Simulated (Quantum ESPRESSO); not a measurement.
# Computing U for Mo in Sr2MoO4

Wanted: U for Mo in Sr2MoO4 without fitting to experiment, with its cost and its spread between recipes.

Program: Quantum ESPRESSO 7.5. Level of theory: functionals named at each step; plane waves, U on orthogonalised atomic orbitals unless named otherwise, collinear spin, no spin–orbit coupling. Results are calculated unless marked as measured.

### 1. Set-up

The structure is tetragonal, space group I4/mmm (No. 139). The conventional cell has a = 3.894 Å, b = 3.894 Å, c = 12.967 Å, α = 90.00°, β = 90.00°, γ = 90.00°. Sr has 9 O at 2.44 to 2.76 Å nearest. Nearest to Mo lie 6 O at 1.95 to 2.12 Å. Nearest to O lie 2 Mo at 1.95 Å and 4 Sr at 2.74 Å. Nearest to O lie 1 Mo at 2.12 Å and 5 Sr at 2.44 to 2.76 Å. Farther neighbours and most contacts between anions are not listed.

The cell comes from a database of computed structures, and need not be the one that the compound takes in experiment.

### 2. The magnetic state

The response depends on the magnetic state, so a state is chosen first, with a typed U.

One start converged, under PBE with U = 1.9 eV on Mo d, ortho-atomic projectors, Quantum ESPRESSO with GBRV potentials.

File pw.in:

```
&control
  calculation = 'scf'
  prefix = 'pw'
  outdir = './tmp/'
  pseudo_dir = './pseudo/'
  verbosity = 'low'
/
&system
  ibrav = 0
  nat = 7
  ntyp = 3
  ecutwfc = 45
  ecutrho = 360
  nbnd = 40
  occupations = 'smearing'
  smearing = 'fd'
  degauss = 0.00367493
  nspin = 2
  starting_magnetization(1) = 0.1429
/
&electrons
  conv_thr = 1.8e-08
  electron_maxstep = 120
  mixing_beta = 0.3
  mixing_mode = 'plain'
/
ATOMIC_SPECIES
  Mo 95.9500 Mo.upf
  Sr 87.6200 Sr.upf
  O 15.9990 O.upf
CELL_PARAMETERS angstrom
  -1.94678074 1.94678074 6.48370306
  1.94678074 -1.94678074 6.48370306
  1.94678074 1.94678074 -6.48370306
ATOMIC_POSITIONS crystal
  Mo 0.00000000 0.00000000 0.00000000
  Sr 0.35105799 0.35105799 0.00000000
  Sr 0.64894201 0.64894201 0.00000000
  O 0.50000000 0.00000000 0.50000000
  O 0.00000000 0.50000000 0.50000000
  O 0.83682152 0.83682152 0.00000000
  O 0.16317848 0.16317848 0.00000000
K_POINTS automatic
  9 9 9 0 0 0
HUBBARD {ortho-atomic}
U Mo-4d 1.9
```

Launch:

```bash
> OMP_NUM_THREADS=1 mpirun -n 8 pw.x -nk 8 -in pw.in > pw.out
```

Output:

```text
Program PWSCF v.7.5 starts
[...]
unit-cell volume          =     663.3058 (a.u.)^3
     number of atoms/cell      =            7
[...]
number of electrons       =        58.00
     number of Kohn-Sham states=           40
     kinetic-energy cutoff     =      45.0000  Ry
     charge density cutoff     =     360.0000  Ry
     scf convergence threshold =      1.8E-08
[...]
Exchange-correlation= SLA  PW   PBE  PBE
[...]
Hubbard projectors: ortho-atomic
     Hubbard parameters of DFT+U (Dudarev formulation) in eV:
[...]
atomic species   magnetization
[...]
16 Sym. Ops., with inversion, found
[...]
number of k points=    75  Fermi-Dirac smearing, width (Ry)=  0.0037
[...]
Number of occupied Hubbard levels =    4.0000
     Atomic wfc used for Hubbard projectors are orthogonalized
[...]
iteration #  1     ecut=    45.00 Ry     beta= 0.30
[...]
Number of occupied Hubbard levels =    3.4853
[...]
total energy              =    -408.97005021 Ry
     estimated scf accuracy    <       2.20963388 Ry
     total magnetization       =     2.00 Bohr mag/cell
     absolute magnetization    =     2.11 Bohr mag/cell
     iteration #  2     ecut=    45.00 Ry     beta= 0.30
[...]
total energy              =    -409.35530958 Ry
     estimated scf accuracy    <       0.11264565 Ry
[...]
atom   6 (R=0.114)  charge=  5.3137  magn=  0.0441
     atom   7 (R=0.114)  charge=  5.3137  magn=  0.0441
     End of self-consistent calculation
     =================== HUBBARD OCCUPATIONS ===================
     ------------------------ ATOM    1 ------------------------
     Tr[ns(  1)] (up, down, total) =   2.91745  1.33905  4.25650
     Atomic magnetic moment for atom   1 =   1.57840
     SPIN  1
     eigenvalues:
       0.348  0.357  0.595  0.809  0.809
     eigenvectors (columns):
       0.000 -1.000  0.000 -0.000  0.000
       0.000 -0.000 -0.000  0.419 -0.908
[...]
occupation matrix ns (before diag.):
[...]
SPIN  2
     eigenvalues:
[...]
eigenvectors (columns):
[...]
occupation matrix ns (before diag.):
[...]
0.000  0.000  0.000  0.327 -0.000
       0.000  0.000  0.000 -0.000  0.306
     Number of occupied Hubbard levels =    4.2565
     Number of k-points >= 100: set verbosity='high' to print the bands.
     the Fermi energy is    12.3337 ev
!    total energy              =    -409.37307493 Ry
     estimated scf accuracy    <          7.3E-09 Ry
     smearing contrib. (-TS)   =      -0.00087741 Ry
     internal energy E=F+TS    =    -409.37219753 Ry
     The total energy is F=E-TS. E is the sum of the following terms:
     one-electron contribution =    -129.31606841 Ry
     hartree contribution      =      97.00752169 Ry
     xc contribution           =     -85.55005943 Ry
     ewald contribution        =    -291.65087896 Ry
     Hubbard energy            =       0.13728758 Ry
     total magnetization       =     1.78 Bohr mag/cell
     absolute magnetization    =     1.83 Bohr mag/cell
     convergence has been achieved in  13 iterations
=------------------------------------------------------------------------------=
   JOB DONE.
=------------------------------------------------------------------------------=
```

Elapsed: 4.2 min, on 8 MPI ranks of Arm Neoverse N1, shared host; peak memory 2.2 GiB.

Spin moment in the sphere by atom:

```csv
atom,spin moment in the sphere (μB)
Sr1,0.005
Sr2,0.005
Mo3,0.889
O4,0.012
O5,0.012
O6,0.044
O7,0.044
```

### 3. Reference state for the response (PBE, q = 0 alone, QE, GBRV)

The response needs a tightly converged ground state with the Hubbard machinery on and a vanishing or chosen U.

The potential files are GBRV's for PBE; pw.x takes the functional from them. The tables below number the atoms in the order of the source structure, while pw.in lists the atoms with a U first.

Changes to pw.in since step 2:

```diff
@@ -13,3 +13,4 @@
   ecutrho = 360
-  nbnd = 40
+  nbnd = 39
+  force_symmorphic = .true.
   occupations = 'smearing'
@@ -18,6 +19,6 @@
   nspin = 2
-  starting_magnetization(1) = 0.1429
+  starting_magnetization(1) = 0.0714
 /
 &electrons
-  conv_thr = 1.8e-08
+  conv_thr = 1.7e-11
   electron_maxstep = 120
@@ -43,4 +44,4 @@
 K_POINTS automatic
-  9 9 9 0 0 0
+  6 6 6 0 0 0
 HUBBARD {ortho-atomic}
-U Mo-4d 1.9
+U Mo-4d 1e-08
```

Output:

```text
[banner, memory and clock lines left out]
Program PWSCF v.7.5 starts
[...]
unit-cell volume          =     663.3058 (a.u.)^3
     number of atoms/cell      =            7
[...]
number of electrons       =        58.00
     number of Kohn-Sham states=           39
     kinetic-energy cutoff     =      45.0000  Ry
     charge density cutoff     =     360.0000  Ry
     scf convergence threshold =      1.7E-11
[...]
Exchange-correlation= SLA  PW   PBE  PBE
[...]
Hubbard projectors: ortho-atomic
     Hubbard parameters of DFT+U (Dudarev formulation) in eV:
[...]
atomic species   magnetization
[...]
16 Sym. Ops., with inversion, found
[...]
number of k points=    30  Fermi-Dirac smearing, width (Ry)=  0.0037
[...]
Number of occupied Hubbard levels =    4.0000
     Atomic wfc used for Hubbard projectors are orthogonalized
[...]
iteration #  1     ecut=    45.00 Ry     beta= 0.30
[...]
Number of occupied Hubbard levels =    3.5835
[...]
total energy              =    -409.14365432 Ry
     estimated scf accuracy    <       2.12191713 Ry
     total magnetization       =     0.59 Bohr mag/cell
     absolute magnetization    =     0.62 Bohr mag/cell
     iteration #  2     ecut=    45.00 Ry     beta= 0.30
[...]
total energy              =    -409.51151044 Ry
     estimated scf accuracy    <       0.12212142 Ry
[...]
k =-0.6030 0.3015-0.2716 (  3384 PWs)   bands (ev):
[...]
k =-0.0000-0.3015 0.2716 (  3370 PWs)   bands (ev):
[...]
k =-0.0000 0.9046-0.0905 (  3389 PWs)   bands (ev):
[...]
k = 0.0000 0.6030 0.0000 (  3370 PWs)   bands (ev):
[...]
k = 0.3015 0.9046 0.0000 (  3392 PWs)   bands (ev):
[...]
k =-1.2061-0.6030 0.0000 (  3388 PWs)   bands (ev):
[...]
k =-0.0000-0.0000 0.3621 (  3378 PWs)   bands (ev):
[...]
k =-0.0000 1.2061-0.0000 (  3376 PWs)   bands (ev):
[...]
k =-1.5076-0.3015-0.0000 (  3364 PWs)   bands (ev):
[...]
15.6581  15.8635  16.4071  16.9381  17.1673  17.2384  17.4543
          k =-1.8091-1.8091-0.5432 (  3386 PWs)   bands (ev):
[...]
6.5953   6.5953   6.8085   7.2066   7.3436   8.0851   8.0851   8.4908
     8.4908   8.6206   9.1686   9.1686  10.7036  12.2912  12.2912  14.0067
    14.8147  15.0245  15.3726  16.2879  16.5962  17.3460  17.5205
     the Fermi energy is    12.4055 ev
!    total energy              =    -409.52712758 Ry
     estimated scf accuracy    <          6.5E-12 Ry
     smearing contrib. (-TS)   =      -0.00108410 Ry
     internal energy E=F+TS    =    -409.52604348 Ry
     The total energy is F=E-TS. E is the sum of the following terms:
     one-electron contribution =    -129.33403139 Ry
     hartree contribution      =      96.92961188 Ry
     xc contribution           =     -85.47074500 Ry
     ewald contribution        =    -291.65087896 Ry
     Hubbard energy            =       0.00000000 Ry
     total magnetization       =     0.47 Bohr mag/cell
     absolute magnetization    =     0.50 Bohr mag/cell
     convergence has been achieved in  17 iterations
```

Wall time 2.6 min (8 MPI ranks); peak memory 1.7 GiB.

Read from the output:

- magnetization: 0.47 μB
- final state: ferromagnetic
- largest moment: 0.22 μB

The largest moment is 0.22 μB here against 0.89 μB in the state chosen above, so the response is measured on a state that differs from it.

### 4. PBE, q = 0 alone, QE, GBRV

The cheapest recipe shifts the site in the one cell. hp.x does this by perturbation theory on a saved ground state with a vanishing U.

File hp.in:

```
&inputhp
  prefix = 'pw'
  outdir = './tmp/'
  nq1 = 1, nq2 = 1, nq3 = 1
  conv_thr_chi = 1.0e-06
  iverbosity = 2
/
```

Launch:

```bash
> OMP_NUM_THREADS=1 mpirun -n 8 hp.x -nk 8 -in hp.in > hp.out
```

Output:

```text
[banner, memory and clock lines left out]
Program HP v.7.5 starts
[...]
Calculation of Hubbard parameters using the HP code based on DFPT
[...]
Exchange-correlation= PBE
[...]
unit-cell volume          =      663.3058 (a.u.)^3
     number of atoms/cell      =             7
[...]
Input Hubbard parameters (in eV):
[...]
The grid of q-points ( 1, 1, 1)  (  1 q-points ) :
[...]
Calculation for q #   1 = (   0.0000000   0.0000000   0.0000000 )
[...]
G cutoff = 1615.7811  (  76457 G-vectors)     FFT grid: ( 81, 81, 81)
     G cutoff =  807.8905  (  26997 G-vectors)  smooth grid: ( 60, 60, 60)
[...]
Atomic wfc used for the projector on the Hubbard manifold are orthogonalized
[...]
atom #  1   q point #   1   iter #   1
[...]
chi:   1  -0.3656772089
[...]
atom #  1   q point #   1   iter #   2
[...]
chi:   1  -0.1146467334   residue:    0.2510304755
[...]
atom #  1   q point #   1   iter #   3
[...]
chi:   1  -0.1618009062   residue:    0.0471541728
[...]
atom #  1   q point #   1   iter #   4
[...]
chi:   1  -0.1591711140   residue:    0.0026297922
[...]
atom #  1   q point #   1   iter #   5
[...]
chi:   1  -0.1578996268   residue:    0.0012714872
[...]
atom #  1   q point #   1   iter #   6
[...]
chi:   1  -0.1579635563   residue:    0.0000639295
[...]
chi:   1  -0.1578109525   residue:    0.0001526039
[...]
atom #  1   q point #   1   iter #  12
[...]
chi:   1  -0.1578749491   residue:    0.0000053667
[...]
atom #  1   q point #   1   iter #  13
[...]
chi:   1  -0.1578722206   residue:    0.0000027285
[...]
atom #  1   q point #   1   iter #  14
[...]
chi:   1  -0.1578715331   residue:    0.0000006875
[...]
CONVERGENCE HAS BEEN REACHED
[...]
q #   1 =  0.000000000   0.000000000   0.000000000
     Post-processing calculation of Hubbard parameters ...
[...]
```

Run time: 8.9 min. Hardware: 8 MPI ranks; peak memory 3.7 GiB.

Bare and screened response, and U:

```csv
site,electrons,χ₀ (1/eV),χ (1/eV),U (eV)
Mo (site 1 of hp.x),4.352,-0.3657,-0.1579,3.60
```

For Mo the on-site elements alone give 1/χ₀ − 1/χ = 3.60 eV, and the program reports 3.60 eV from the full matrices.

Hubbard_parameters.dat:

```text
=-------------------------------------------------------------------------------=

                                 Hubbard U parameters:

       site n.  type  label  spin  new_type  new_label  manifold  Hubbard U (eV)
         1        1   Mo       0      1         Mo         4d       3.5996

  =-------------------------------------------------------------------------------=

          chi0 matrix :
   -0.365677

          chi matrix :
   -0.157872

        chi0^{-1} matrix :
   -2.734652

        chi^{-1} matrix :
   -6.334264

         Hubbard matrix :
    3.599612
```

U on Mo is 3.60 eV. All images of the site are shifted together here, so the value is not converged.

The response is measured on a state that is ferromagnetic, 0.2 μB.

### 5. SCF at the computed U (PBE+U (3.6 eV, computed), QE, GBRV)

A last run at the computed value shows what it does to the state.

Changes to pw.in since step 3:

```diff
@@ -14,3 +14,2 @@
   nbnd = 39
-  force_symmorphic = .true.
   occupations = 'smearing'
@@ -22,3 +21,3 @@
 &electrons
-  conv_thr = 1.7e-11
+  conv_thr = 1.8e-08
   electron_maxstep = 120
@@ -46,2 +45,2 @@
 HUBBARD {ortho-atomic}
-U Mo-4d 1e-08
+U Mo-4d 3.6
```

Launch:

```bash
> OMP_NUM_THREADS=1 mpirun -n 8 pw.x -nk 8 -in pw.in > pw.out
```

Output:

```text
[banner, memory and clock lines left out]
Program PWSCF v.7.5 starts
[...]
unit-cell volume          =     663.3058 (a.u.)^3
     number of atoms/cell      =            7
[...]
number of electrons       =        58.00
     number of Kohn-Sham states=           39
     kinetic-energy cutoff     =      45.0000  Ry
     charge density cutoff     =     360.0000  Ry
[...]
The total energy is F=E-TS. E is the sum of the following terms:
     one-electron contribution =    -129.14794989 Ry
     hartree contribution      =      96.90292915 Ry
     xc contribution           =     -85.59024139 Ry
     ewald contribution        =    -291.65087896 Ry
     Hubbard energy            =       0.23056400 Ry
     total magnetization       =     1.99 Bohr mag/cell
     absolute magnetization    =     2.15 Bohr mag/cell
     convergence has been achieved in  18 iterations
[key lines of the parts left out:]
!    total energy              =    -409.25628147 Ry
the Fermi energy is    11.9720 ev
```

Elapsed: 2.7 min, on 8 MPI ranks; peak memory 1.8 GiB.

Read from the output:

```yaml
magnetization: 1.99 μB
final_state: ferromagnetic
largest_moment: 1.049 μB
```

### 6. Reference state for the response (PBE, q = 0 alone, with V, QE, GBRV)

The response needs a tightly converged ground state with the Hubbard machinery on and a vanishing or chosen U.

Changes to pw.in since step 5:

```diff
@@ -14,2 +14,3 @@
   nbnd = 39
+  force_symmorphic = .true.
   occupations = 'smearing'
@@ -21,3 +22,3 @@
 &electrons
-  conv_thr = 1.8e-08
+  conv_thr = 1.7e-11
   electron_maxstep = 120
@@ -28,4 +29,4 @@
   Mo 95.9500 Mo.upf
+  O 15.9990 O.upf
   Sr 87.6200 Sr.upf
-  O 15.9990 O.upf
 CELL_PARAMETERS angstrom
@@ -36,4 +37,2 @@
   Mo 0.00000000 0.00000000 0.00000000
-  Sr 0.35105799 0.35105799 0.00000000
-  Sr 0.64894201 0.64894201 0.00000000
   O 0.50000000 0.00000000 0.50000000
@@ -42,2 +41,4 @@
   O 0.16317848 0.16317848 0.00000000
+  Sr 0.35105799 0.35105799 0.00000000
+  Sr 0.64894201 0.64894201 0.00000000
 K_POINTS automatic
@@ -45,2 +46,6 @@
 HUBBARD {ortho-atomic}
-U Mo-4d 3.6
+V Mo-4d Mo-4d 1 1 1e-08
+V O-2p O-2p 2 2 1e-08
+V O-2p O-2p 3 3 1e-08
+V O-2p O-2p 4 4 1e-08
+V O-2p O-2p 5 5 1e-08
```

Output:

```text
[banner, memory and clock lines left out]
Program PWSCF v.7.5 starts
[...]
unit-cell volume          =     663.3058 (a.u.)^3
     number of atoms/cell      =            7
[...]
number of electrons       =        58.00
     number of Kohn-Sham states=           39
     kinetic-energy cutoff     =      45.0000  Ry
     charge density cutoff     =     360.0000  Ry
[...]
The total energy is F=E-TS. E is the sum of the following terms:
     one-electron contribution =    -129.33402444 Ry
     hartree contribution      =      96.92960282 Ry
     xc contribution           =     -85.47074288 Ry
     ewald contribution        =    -291.65087896 Ry
     Hubbard energy            =       0.00000000 Ry
     total magnetization       =     0.47 Bohr mag/cell
     absolute magnetization    =     0.50 Bohr mag/cell
     convergence has been achieved in  17 iterations
[key lines of the parts left out:]
!    total energy              =    -409.52712758 Ry
the Fermi energy is    12.4055 ev
```

It took 2.6 min on 8 MPI ranks; peak memory 2.1 GiB; 21 min of CPU time.

Numbers from this step:

- magnetization: 0.47 μB
- final state: ferromagnetic
- largest moment: 0.22 μB

The largest moment is 0.22 μB here against 0.89 μB in the state chosen above, so the response is measured on a state that differs from it.

### 7. PBE, q = 0 alone, with V, QE, GBRV

With the ligand p shell among the responding shells, the off-diagonal response gives the inter-site V too, and the on-site U can change with the larger space. hp.x does this by perturbation theory on a saved ground state with a vanishing U.

hp.in is that of step 4.

Launch:

```bash
> OMP_NUM_THREADS=1 mpirun -n 8 hp.x -nk 8 -in hp.in > hp.out
```

Output:

```text
Program HP v.7.5 starts
[...]
Calculation of Hubbard parameters using the HP code based on DFPT
[...]
Exchange-correlation= PBE
[...]
unit-cell volume          =      663.3058 (a.u.)^3
     number of atoms/cell      =             7
[...]
Input Hubbard parameters (in eV):
[...]
The grid of q-points ( 1, 1, 1)  (  1 q-points ) :
[...]
Calculation for q #   1 = (   0.0000000   0.0000000   0.0000000 )
[...]
G cutoff = 1615.7811  (  76457 G-vectors)     FFT grid: ( 81, 81, 81)
     G cutoff =  807.8905  (  26997 G-vectors)  smooth grid: ( 60, 60, 60)
[...]
Atomic wfc used for the projector on the Hubbard manifold are orthogonalized
[...]
atom #  1   q point #   1   iter #   1
[...]
chi:   1  -0.3656774384
      chi:   2   0.1006420388
      chi:   3   0.1006420388
[...]
atom #  1   q point #   1   iter #   2
[...]
chi:   1  -0.1146466488   residue:    0.2510307896
      chi:   2   0.0197671046   residue:    0.0808749342
      chi:   3   0.0197671046   residue:    0.0808749342
[...]
atom #  1   q point #   1   iter #   3
[...]
CONVERGENCE HAS BEEN REACHED
[...]
q #   1 =  0.000000000   0.000000000   0.000000000
[...]
Exchange-correlation= PBE
[...]
The grid of q-points ( 1, 1, 1)  (  1 q-points ) :
[...]
Calculation for q #   1 = (   0.0000000   0.0000000   0.0000000 )
[...]
unit-cell volume          =     663.3058 (a.u.)^3
     number of atoms/cell      =            7
[...]
number of electrons       =        58.00
     number of Kohn-Sham states=           39
     kinetic-energy cutoff     =      45.0000  Ry
     charge density cutoff     =     360.0000  Ry
     Exchange-correlation= PBE
[...]
Hubbard projectors: ortho-atomic
[...]
atomic species   magnetization
[...]
8 Sym. Ops., with inversion, found
[...]
number of k points=    46  Fermi-Dirac smearing, width (Ry)=  0.0037
[...]
G cutoff = 1615.7811  (  76457 G-vectors)     FFT grid: ( 81, 81, 81)
     G cutoff =  807.8905  (  26997 G-vectors)  smooth grid: ( 60, 60, 60)
[...]
Atomic wfc used for the projector on the Hubbard manifold are orthogonalized
[...]
chi:   4  -0.2033926456
      chi:   5   0.0112156669
[...]
atom #  4   q point #   1   iter #   2
[...]
chi:   4  -0.0324727746   residue:    0.1709198710
      chi:   5  -0.0090821838   residue:    0.0202978507
[...]
atom #  4   q point #   1   iter #   3
```

Run time: 24 min. Hardware: 8 MPI ranks; peak memory 3.9 GiB.

The run was stopped unfinished when the time set aside for it ran out, so what it printed is not taken as a result.

(Continued in part 2 of 2.)

[Logs and program files are shortened in this print: banners, set-up blocks, solver, clock and traceback lines can be left out without a mark of their own.]

[Logs are printed without paths, hosts, clocks, repeated set-up lines and the standing remarks that a program may print on its own settings, such as how far it seeks lower states.]

[Hosts, paths, dates, database ids (printed as entryN), source tags and the programs' standing remarks are cut or masked in the printed files.]

[Where a cell is said to come from a database of computed structures, the database is the Materials Project.]
